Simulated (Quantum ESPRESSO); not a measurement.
# Bands by layer and vacuum level of the (100) face of wurtzite CdS (20-atom slab), part 3 of 5

Aim: the bands that angle-resolved photoemission would see on the (100) face of wurtzite CdS (20-atom slab), and the vacuum level. Spin–orbit coupling is left out of the bands unless a step names it.

Quantum ESPRESSO 7.5; DFT, PBEsol, plane waves, ultrasoft GBRV pseudopotentials, scalar-relativistic.

So far, gap on the k-mesh (eV): step 2 (self-consistent run) 1.24.

## Step 4: Projected DOS and spectra (continued)

The intensity has structure finer than the step of the table below, so its rows give means over 1 eV, whole bins alone (the curve runs from -12.8 to 1.40 eV). Peaks (eV: height): S K-beta -1.3: 99.8; S K-beta, E along x -7.6: 15.8, -1.4: 91.9; S K-beta, E along y -1.3: 109; S K-beta, E along z -0.9: 103; S L2,3 -12.0: 99.3.

Shapes are the site's partial DOS without matrix elements, which overweights lines from ligand s bands. Intensity against emission energy less the core level's binding energy, zero at the valence-band maximum; means over each step; values in % of the unpolarised maximum:

```
emission energy less the core level's binding energy (eV)  S K-beta  S K-beta, E along x  S K-beta, E along y  S K-beta, E along z  S L2,3
                                                      -12     0.651                0.603                0.669                0.681    73.8
                                                      -11     0.770                0.745                0.771                0.795    17.7
                                                      -10      1.07                 1.12                 1.10                0.998    2.30
                                                       -9      2.32                 2.54                 2.38                 2.03   1.000
                                                       -8      10.1                 11.0                 10.7                 8.67    1.38
                                                       -7      9.31                 9.64                 9.60                 8.70    5.52
                                                       -6      4.50                 4.67                 4.62                 4.20   0.990
                                                       -5      10.3                 10.9                 11.1                 8.93   0.335
                                                       -4      37.9                 41.3                 39.4                 33.0    1.90
                                                       -3      41.3                 42.4                 42.1                 39.6    2.48
                                                       -2      70.4                 72.2                 68.7                 70.3    1.66
                                                       -1      89.7                 79.8                 90.9                 98.5    1.10
                                                        0      30.9                 28.5                 25.0                 39.3   0.184
```

Sums over each group's atoms; left-over states aren't shared out by site. Site centres, by row:

```
       group  element  shell  occupied states  centre of occupied part (eV)  centre up to the window's top (eV)
     layer 1        S     3p            4.526                        -1.763                             -0.8469
     layer 1       Cd     5p            1.042                        -4.999                               1.331
     layer 1       Cd     5s           0.7698                        -4.539                              0.1325
     layer 1       Cd     4d            9.943                        -7.516                              -7.482
     layer 1        S     3s            1.649                        -10.53                              -8.877
     layer 2        S     3s            1.589                        -11.39                              -9.118
     layer 2       Cd     4d            9.952                        -7.021                              -6.995
     layer 2        S     3p            4.508                        -2.571                              -1.547
     layer 2       Cd     5s           0.7263                         -4.65                              0.6401
     layer 2       Cd     5p            1.197                        -4.739                                0.53
     layer 3       Cd     5p            1.221                        -5.063                             0.02262
     layer 3       Cd     4d            9.953                        -7.352                              -7.323
     layer 3        S     3s            1.592                        -11.23                               -8.96
     layer 3        S     3p            4.525                        -2.387                              -1.419
     layer 3       Cd     5s           0.7119                        -5.068                              0.4484
      middle       Cd     5s            1.439                        -4.951                              0.4826
      middle       Cd     5p            2.382                        -4.975                              0.4806
      middle        S     3p            9.043                        -2.443                              -1.466
      middle        S     3s            3.174                        -11.31                              -8.939
      middle       Cd     4d            19.92                        -7.288                              -7.263
other layers       Cd     5s            3.648                        -4.827                              0.4409
other layers        S     3s             7.99                        -11.17                              -8.992
other layers        S     3p            22.59                        -2.349                              -1.389
other layers       Cd     4d            49.75                        -7.285                              -7.257
other layers       Cd     5p            5.845                        -4.947                              0.6236
```

Window up to 6.2 eV. Shell moments, by row:

```
element  shell  occupied states an atom  centre of occupied part (eV)  rms width of occupied part (eV)  centre up to the window's top (eV)  rms width up to the window's top (eV)
      S     3p                     4.52                        -2.335                            1.851                              -1.368                                  2.954
     Cd     5s                   0.7296                        -4.827                            3.166                              0.4395                                  4.897
      S     3s                    1.599                        -11.16                             2.37                              -8.979                                  5.752
     Cd     4d                    9.951                        -7.289                            1.175                              -7.261                                  1.305
     Cd     5p                    1.169                        -4.948                            4.439                              0.6123                                   5.67
```

Broadened DOS, unweighted empty DOS against E, zero at the valence-band maximum; read off at these points:

```
E (eV)  broadened DOS, unweighted empty DOS (states/eV/cell)
 -0.95                                                     0
 -0.75                                                     0
 -0.45                                                     0
 -0.25                                                     0
 -0.05                                                     0
  0.15                                                     0
  0.45                                                4.3e-4
  0.65                                               0.00574
  0.85                                                0.0358
  1.05                                                 0.106
  1.35                                                 0.157
  1.55                                                 0.211
  1.75                                                 0.468
  2.05                                                  1.00
  2.25                                                  1.42
  2.45                                                  2.12
  2.65                                                  3.16
  2.95                                                  5.89
  3.15                                                  8.44
  3.35                                                  11.1
  3.65                                                  13.6
  3.75                                                  13.7
  3.85                                                  13.4
  4.05                                                  12.2
  4.25                                                  11.7
  4.55                                                  10.9
  4.75                                                  8.46
  4.95                                                  8.05
  5.15                                                  11.7
  5.45                                                  15.7
  5.65                                                  14.1
```

Recipe: projected DOS times atomic cross section and asymmetry factor (unpolarised light, 45° from the beam), occupied states only, a Lorentzian width of 0.2 eV growing by 0.03 eV per eV of binding energy, and a resolution of 0.45 eV. Each atom is damped by exp[−depth/(λ cos θ)], θ = 45° from the normal, λ from the universal curve. Curves are cut 10 eV under the photon energy, above any shell that the free atom's threshold puts out of reach, or at the lower edge of the window: 10.8 eV at 21.2 eV, 12.8 eV at 60 eV, 12.8 eV at 1486.7 eV and 12.8 eV at 5414.7 eV. Matrix elements of the solid and inelastic losses aren't modelled, nor non-dipole terms, which matter above 3 keV.

How the area divides among the shells (%):

```
shell  21.2 eV  60 eV  1486.7 eV  5414.7 eV
 S 3p     28.4    4.0        4.2        3.1
Cd 5s      0.0    0.1        0.8        3.5
 S 3s      0.0    1.2        4.5        9.8
Cd 4d     70.8   94.7       90.0       82.3
```

Cross sections used, in Mb an electron:

```
shell  21.2 eV  60 eV  1486.7 eV  5414.7 eV
 S 3p      1.1   0.18     2.5e-4     3.5e-6
Cd 5s   0.0084  0.029     3.6e-4     3.2e-5
 S 3s        -   0.19     9.8e-4     4.3e-5
Cd 4d     0.96    2.1     0.0026     4.5e-5
```

Measured cost of this study's runs, whether or not they are used above (PBEsol, CdS, 20 atoms, k-mesh 6×4×1, cutoff 544.2 eV), all on 8 MPI ranks of AMD EPYC 9B45 (Zen 5), shared host:

| program | run | wall time |
| --- | --- | --- |
| Quantum ESPRESSO's pw.x | SCF | 1.8 min |
| Quantum ESPRESSO's projwfc.x | projections | 2.6 s |

Each time is that of one step. Some steps read the files of earlier runs, which need not all be listed here.

[end of part 3 of 5]

[Logs are printed without paths, hosts, clocks, repeated set-up lines and the standing remarks that a program may print on its own settings, such as how far it seeks lower states.]

[Hosts, paths, dates, database ids (printed as entryN), source tags and the programs' standing remarks are cut or masked in the printed files.]

[Maps of the electrostatic potential energy from the unnamed code leave out the sawtooth potential of an applied field or a dipole correction, so their vacuum need not be flat; work functions include it.]
